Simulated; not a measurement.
# Ga: valence-band photoemission, part 4 of 4

Wanted: projected DOS of Ga, weighted into photoemission and X-ray emission spectra, at several levels of theory.

DFT, PBE, plane-wave PAW, default files, scalar-relativistic (the session's first sound run).

So far. Step 7 (Another volume): Of the bands kept, 4 cross the Fermi level on this path. Step 8 (Other settings: scf.convergence.dr2_threshold = 1e-11): The free energy moves by 0.0 meV an atom against the base run, the DOS at the Fermi level from 0.67 to 0.67 states/eV.

## (9) Other settings

This step: DFT, PBE, plane-wave PAW, default files, scalar-relativistic; changed: scf.mixing.algorithm = "anderson", scf.mixing.beta = 0.5, scf.algorithm = "density_mixing", scf.occupations.method = "methfessel_paxton", scf.occupations.width = 0.001.

Some settings are changed to see whether the read-outs move.

The input, input.yaml:

```yaml
crystal:
  lattice:
    - [2.2615, -3.8305, 0.0]
    - [2.2615, 3.8305, 0.0]
    - [0.0, 0.0, 4.524]
  atoms:
    - { symbol: Ga, position: [0.3451, 0.6549, 0.419] }
    - { symbol: Ga, position: [0.1549, 0.8451, 0.919] }
    - { symbol: Ga, position: [0.6549, 0.3451, 0.581] }
    - { symbol: Ga, position: [0.8451, 0.1549, 0.081] }
kpoints:
  mp_grid: { grid: [10, 10, 8] }
scf:
  occupations: { method: methfessel_paxton, width: 0.001 }
  n_extra_bands: 12
  mixing: { algorithm: anderson, beta: 0.5 }
  algorithm: density_mixing
hamiltonian:
  xc: pbe
  pseudopotentials: { kind: paw }
output:
  forces: true
  stress: true
  dos:
    projected: true
    de: 0.05
    e_range: [-30, 12]
    nscf_kmesh: { grid: [16, 16, 14] }
```

On the command line:

```console
$ dft run input.yaml --threads 2 --pin off --max-ram 4096MiB --backend cpu --events-out ev --progress --plain --runs-dir out
```

Numbers of over 12 decimals in the logs are rounded to 6 here.

What it wrote:

```text
[...]
Crystal: 4 atoms, lattice volume = 78.380 Å³
Basis set: ecut = 420 eV, 1517 PW (Γ), exchange–correlation on 60×60×64 points (8 copies of the dense FFT grid, shifted against one another)
Bands: 38, of which v1, the nominal top of the filled ones, is band 26 counted from 1 (25 counted from 0)
Symmetry: 8 space group operations
[...]
k-points: 155 of 800
[...]
SCF iter   1: F=—  HF=-15132.056900 eV  |F-HF|=—  |Δ(HF+E_count)|=         —  Δρ=1.45e-3  dr2=1.66e-3  ethr=1.77e-3  ⟨swp⟩=6.0  Hψ=23086  notcnv=0  defer=13
[...]
SCF iter   7: F=-15132.054984 eV  HF=-15132.054984 eV  |F-HF|=3.28e-8  |Δ(HF+E_count)|=   1.33e-8  S|Δr|=    0.00e0  Δρ=4.74e-6  dr2=1.23e-8  ethr=1.92e-10  ⟨swp⟩=7.6  Hψ=26595  notcnv=0
SCF 1 converged in 7 iterations: F = -15132.054984 eV  dr2 = 1.23e-8
[...]
SCF converged after 7 iterations
Stability not checked: this state was not tested for a lower state beside it, because cold or Methfessel-Paxton smearing, or corrected tetrahedra, fill the levels in a way that the test cannot read (fill_not_monotonic; see scf.lower_state_search)
Free energy (F): -15132.054984 eV
[...]
Internal energy: -15132.054985 eV  (E = F + TS)
E sigma→0 (E₀):  -15132.054984 eV
Entropy (-TS):   0.000001 eV (0.000 meV/atom)
Fermi energy:    9.023330 eV
Step filling:    the computed levels leave a gap of 0.0026 eV = 2.6 smearing widths at the electron count; against every level under it full and every level over it empty, smearing changes F+E_penalty+E_count by +6.38e-4 meV and its σ→0 estimate by +3.54e-4 meV
[...]
--- Forces (eV/Å), atoms counted from 1 ---
  atom   1  Ga     0.00000000     0.12484704    -0.03428994
  atom   2  Ga    -0.00000000    -0.12484704    -0.03428994
  atom   3  Ga    -0.00000000    -0.12484704     0.03428994
  atom   4  Ga     0.00000000     0.12484704     0.03428994
  max |Σ_I F_I| component: 2.78e-17 eV/Å
--- Stress (GPa, compression-positive) ---
        1.970329       0.000000       0.000000
        0.000000       2.234706       0.000000
        0.000000       0.000000       1.441883
  P = ⅓ Tr σ = 1.8823 GPa (18.823 kbar)
--- Band table (eV; the first three rows and the last of 155) ---
  k-point 0: bands = [... 22 lower, 5.3541, 7.2915, 7.3708, 8.2726, 9.9606, 9.9899, 10.0971, 14.1086, ... 8 higher]
  k-point 1: bands = [... 22 lower, 6.6304, 7.3953, 7.4885, 8.3522, 9.7735, 10.1289, 10.4162, 13.2320, ... 8 higher]
  k-point 2: bands = [... 22 lower, 7.7056, 7.8351, 7.9391, 8.5705, 9.7487, 10.1217, 10.7774, 12.6073, ... 8 higher]
  k-point 154: bands = [... 22 lower, 3.6464, 3.6464, 7.8005, 7.8005, 8.1231, 8.1231, 15.6991, 15.6991, ... 8 higher]
```

It took 35 s on 2 threads of Arm Neoverse V2, shared host; peak memory 0.92 GiB; 69 s of CPU time.

Numbers from this step:

- free energy: -15132.0550 eV
- Fermi energy: 9.023 eV
- pressure: 1.882 GPa
- DOS at the Fermi level: 0.6728 states/eV/cell

The DOS has structure finer than the step of the table below, so its rows give means over 1 eV, whole bins alone (the curve runs from -16.7 to 8.12 eV). Peaks (eV: height): total -15.1: 87.6, -14.8: 73.9; Ga 4p -1.3: 1.92, 3.8: 1.57, 5.0: 1.65, 6.3: 1.59; Ga 4s -7.2: 0.647, -5.5: 0.627, -3.3: 0.482, 1.1: 0.801; Ga 3d -15.1: 87.2, -14.8: 73.6.

Table of DOS by E, zero at the Fermi level; means over each step; values in states/eV/cell:

```csv
E (eV),total,Ga 4p,Ga 4s,Ga 3d
-16,0,0,0,0
-15,39.7,0.107,0.0589,39.5
-14,0.341,5.0e-4,1.5e-4,0.341
-13,0,0,0,0
-12,0,0,0,0
-11,0.133,0.0268,0.105,2.0e-4
-10,0.560,0.209,0.344,0.00268
-9,0.844,0.374,0.458,0.00750
-8,0.874,0.400,0.460,0.00959
-7,1.08,0.481,0.580,0.0128
-6,1.04,0.501,0.520,0.0105
-5,1.24,0.617,0.604,0.0117
-4,0.973,0.523,0.437,0.00892
-3,1.36,0.945,0.398,0.0101
-2,1.58,1.29,0.274,0.0108
-1,1.82,1.58,0.218,0.0124
0,0.858,0.693,0.146,0.00634
1,1.86,1.20,0.586,0.0118
2,1.63,1.12,0.432,0.00904
3,1.88,1.35,0.409,0.00916
4,1.95,1.44,0.336,0.00800
5,2.11,1.56,0.317,0.00713
6,2.03,1.44,0.274,0.00512
7,1.96,1.32,0.233,0.00369
```

Simulated valence spectra by photon energy, shown to 13 eV, since a deeper line would dwarf them at some energies; the 100 % can be that line's tail at the edge; this run's widths, added to any smearing of the DOS itself: Gaussian 0.45 eV, Lorentzian 0.05 eV. Intensity against binding energy, zero at the Fermi level; values in % of the maximum within 13 eV:

```csv
binding energy (eV),21.2 eV,60 eV,1486.7 eV,5950 eV
-1.0,0.462,1.11,0.802,0.426
-0.5,1.29,1.73,1.70,1.05
0.0,22.7,16.5,24.5,16.9
0.5,64.5,40.2,64.7,42.8
1.0,91.6,52.5,88.4,56.7
1.5,95.7,59.5,96.4,64.3
2.0,72.5,56.2,82.1,59.7
2.5,60.1,59.7,78.8,62.4
3.0,56.5,73.5,88.5,76.1
3.5,40.3,68.2,75.9,69.5
4.0,30.0,70.4,72.4,70.8
4.5,32.8,90.3,90.1,90.7
5.0,36.4,97.9,98.2,98.5
5.5,36.6,97.8,98.1,98.1
6.0,30.8,88.2,87.0,87.7
6.5,25.0,80.4,77.4,78.8
7.0,29.9,99.8,95.3,97.6
7.5,25.6,85.3,81.0,82.5
8.0,23.8,77.1,73.4,74.3
8.5,23.1,76.1,72.2,73.1
9.0,22.3,77.0,72.4,73.8
9.5,18.1,69.5,64.0,65.7
10.0,12.6,59.1,52.3,54.1
10.5,6.70,48.7,39.9,41.6
11.0,1.34,25.6,16.3,14.3
11.5,-,17.4,6.68,1.39
12.0,-,23.3,8.52,1.09
12.5,-,34.3,12.4,1.30
```

Maxima picked by a test of local sharpness, so broad peaks and shoulders can be missing; peaks within 0.45 eV of a curve's cut are left out. Valence peaks, by row:

```csv
photon energy (eV),binding energy (eV),height (% of the maximum within 13 eV),main shell,its share (%)
21.2,6.95,29.97,Ga 4p,97.18
21.2,5.3,37.57,Ga 4p,97.74
21.2,1.3,100,Ga 4p,99.65
60,14.85,31830,Ga 3d,99.96
60,8.8,77.43,Ga 4s,82.97
60,7,100,Ga 4s,84.73
60,5.3,99.49,Ga 4s,85.32
60,3.15,75.79,Ga 4s,79.36
60,1.45,59.58,Ga 4s,60.26
1487,14.85,11309,Ga 3d,99.86
1487,8.75,73.23,Ga 4s,75.24
1487,7,95.53,Ga 4s,76.11
1487,5.3,100,Ga 4s,72.84
1487,3.1,89.35,Ga 4s,57.29
1487,1.35,98.08,Ga 4p,66.16
5950,14.85,968.3,Ga 3d,98.46
5950,8.8,74.3,Ga 4s,91.5
5950,7,97.81,Ga 4s,91.66
5950,5.25,100,Ga 4s,89.85
5950,3.15,78.2,Ga 4s,81.39
5950,1.45,64.43,Ga 4s,58.96
```

Spectra as before, but with a recipe of its own (widths, and in some runs the light), which changes peak heights and what is resolved: Gaussian 0.45 eV, Lorentzian 0.05 eV plus 0 times the binding energy, linear light, analyser at 0°, Fermi edge at 20 K; some photon energies differ too.

Side by side:

```csv
quantity,this run,base run,difference
DOS at the Fermi level (states/eV/cell),0.6728,0.6659,0.00690
```

The free energy moves by 1.1 meV an atom against the base run, the DOS at the Fermi level from 0.67 to 0.67 states/eV.

## (10) Summary of results

| Property | Result |
| --- | --- |
| least gap on the mesh and the path | under 0.05 eV or none |
| strongest listed peak within 13 eV of the zero, at 1486.7 eV | 5.2 eV binding, mostly Ga 4s |
| strongest listed peak within 13 eV of the zero, at 21.2 eV | 1.3 eV binding, mostly Ga 4p |
| PBE (40 s on 2 threads) | no clear gap, highest Al Kα peak within 13 eV at 5.2 eV (Ga 4s) |
| spin–orbit (8.7 min on 2 threads) | no clear gap, highest Al Kα peak within 13 eV at 5.5 eV (Ga 4s) |
| r²SCAN (75 s on 2 threads) | no clear gap, highest Al Kα peak within 13 eV at 1.4 eV (Ga 4p) |
| PBEsol (39 s on 2 threads) | no clear gap, highest Al Kα peak within 13 eV at 1.4 eV (Ga 4p) |
| volume × 0.96 (39 s on 2 threads) | no clear gap, highest Al Kα peak within 13 eV at 1.4 eV (Ga 4p) |
| other settings (37 s on 2 threads) | no clear gap, highest Al Kα peak within 13 eV at 5.3 eV (Ga 4s) |
| other settings #2 (35 s on 2 threads) | no clear gap, highest Al Kα peak within 13 eV at 5.3 eV (Ga 4s) |

In words: Ga is without a gap at the base level, and its valence spectrum changes with photon energy as the shells' cross sections do. At 21.2 eV the valence spectrum has its highest listed peaks within 10.8 eV at 1.3 eV (Ga 4p), 5.2 eV (Ga 4p) and 7.0 eV (Ga 4p). At 1486.7 eV the valence spectrum has its highest listed peaks within 13 eV at 1.4 eV (Ga 4p), 3.0 eV (Ga 4s), 5.2 eV (Ga 4s), 7.0 eV (Ga 4s) and 8.9 eV (Ga 4s), and the deeper Ga 3d line at 14.8 eV is higher still (without the spin–orbit splitting that a measurement shows). The shell named is the one with most of the intensity, cross sections included, not always the one with most states there. In the main run, from 1486.7 eV towards hard X-rays the Ga 4s share grows by 32 points, as its cross section falls more slowly with photon energy than those of the shells it gains on. At 21.2 eV the area is led by Ga 4p (99 %), at 5950 eV by Ga 3d (56 %), a shell that the model's window at 21.2 eV leaves out. Kohn–Sham levels aren't quasiparticle energies, so peak positions are approximate. Semilocal functionals underbind filled localised shells, so the Ga 3d peak should lie deeper in a measurement, and spin–orbit coupling splits d and f lines of heavy atoms. Each run has its own recipe for the spectra (widths, photon energies, in some runs the light), so peak heights and places can differ between runs for that reason too.

[Logs are printed without paths, hosts, clocks, repeated set-up lines and the standing remarks that a program may print on its own settings, such as how far it seeks lower states.]

[Hosts, paths, dates, database ids (printed as entryN), source tags and the programs' standing remarks are cut or masked in the printed files.]

[Maps of the electrostatic potential energy from the program leave out the sawtooth potential of an applied field or a dipole correction, so their vacuum need not be flat; work functions include it.]

[Peak lists hold at most the 14 tallest peaks of each spectrum; further lines can be left out.]
